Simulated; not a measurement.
## CaGe2Pd2 (I4/mmm): vibrational entropy S against temperature, fitted and tested on a withheld row

System: CaGe2Pd2 (I4/mmm), 1 Ca, 2 Ge and 2 Pd in the cell. Cell as run: a = 5.882, b = 5.882, c = 5.882 Å, angles 137.5, 137.5, 61.7°, 5 atoms. From the study “CaGe2Pd2 (I4/mmm): phonons and vibrational spectra”.

Method: DFT PBEsol, scalar-relativistic, plane waves, PAW; PAW set soft_1. Settings shared by all rows: cutoff 420 eV, 12×12×12 k-mesh, 4×4×4 q-mesh, Methfessel-Paxton occupations, smearing width 0.2 eV, PAW set soft 1. The program's warnings: phonon interpolation lacks quadrupole term. These are harmonic frequencies at zero temperature: anharmonic shifts, linewidths and thermal expansion are left out.

Harmonic thermodynamic functions per atom, from the density of states. Interpolated from a 4×4×4 q mesh.

Results; the value marked ? is withheld:

```
temperature (K)  vibrational entropy S (J/mol-atom/K)
              0                                  0.00
             50                                  4.75
            100                                 13.87
            200                                 27.99
            300                                 37.43
            400                                 44.36
            500                                 49.81
            600                                     ?
            700                                 58.10
            800                                 61.41
            900                                 64.33
           1000                                 66.95
```

What vibrational entropy S should the row at temperature = 600 K hold? Fit a suitable law to the other rows.

**Law.** At high temperature the harmonic entropy is S = 3R [ln(T/θ₀) + 1] + b/T², with kθ₀ the geometric mean of ħω, so S − 3R ln T is a straight line in 1/T² (3R = 24.943 J/(mol K), T in K). Only rows from 300 K up are used. In symbols, S − 3R ln T = c0 + c1 (10⁴/T²), with vibrational entropy S in J/mol-atom/K.

**Fit.** Least squares on 7 rows: the means are 0.0388556 for 10⁴/T² and -105.209 for S − 3R ln T; the sums about the means are Sxx = 0.00819644 and Sxy = 0.0417051. So c1 = Sxy/Sxx = 5.0882 and c0 = -105.209 − c1 × 0.0388556 = -105.407.

```
temperature (K)    10⁴/T²  S − 3R ln T  computed     fit  computed − fit
            300   0.11111    -104.8417     37.43  37.430           0.000
            400    0.0625    -105.0875     44.36  44.359           0.001
            500      0.04    -105.2035     49.81  49.810           0.000
            700  0.020408    -105.3062     58.10  58.103          -0.003
            800  0.015625    -105.3269     61.41  61.409           0.001
            900  0.012346    -105.3449     64.33  64.331          -0.001
           1000      0.01    -105.3529     66.95  66.947           0.003
```

The intercept is 3R (1 − ln θ₀), so θ₀ = exp(1 − c0/3R) = 186 K, or 129 cm⁻¹.

**Prediction.** At temperature = 600 K, 10⁴/T² = 0.027778, the fit gives S − 3R ln T = -105.2657, so the law predicts 54.296 J/mol-atom/K. The computed value is 54.30 J/mol-atom/K, within one unit of its last digit of the prediction. The row lies between fitted rows, so this is an interpolation.

Measured cost: 37 s on 1 × NVIDIA GB200 (shared by up to 2 runs) with 16 threads of Arm Neoverse V2, shared host (DFPT phonons, PBEsol, CaGe2Pd2, 5 atoms, k-mesh 12×12×12, cutoff 420 eV, q-mesh 4×4×4).

[Logs are printed without paths, hosts, clocks, repeated set-up lines and the standing remarks that a program may print on its own settings, such as how far it seeks lower states.]

[Hosts, paths, dates, database ids (printed as entryN), source tags and the programs' standing remarks are cut or masked in the printed files.]
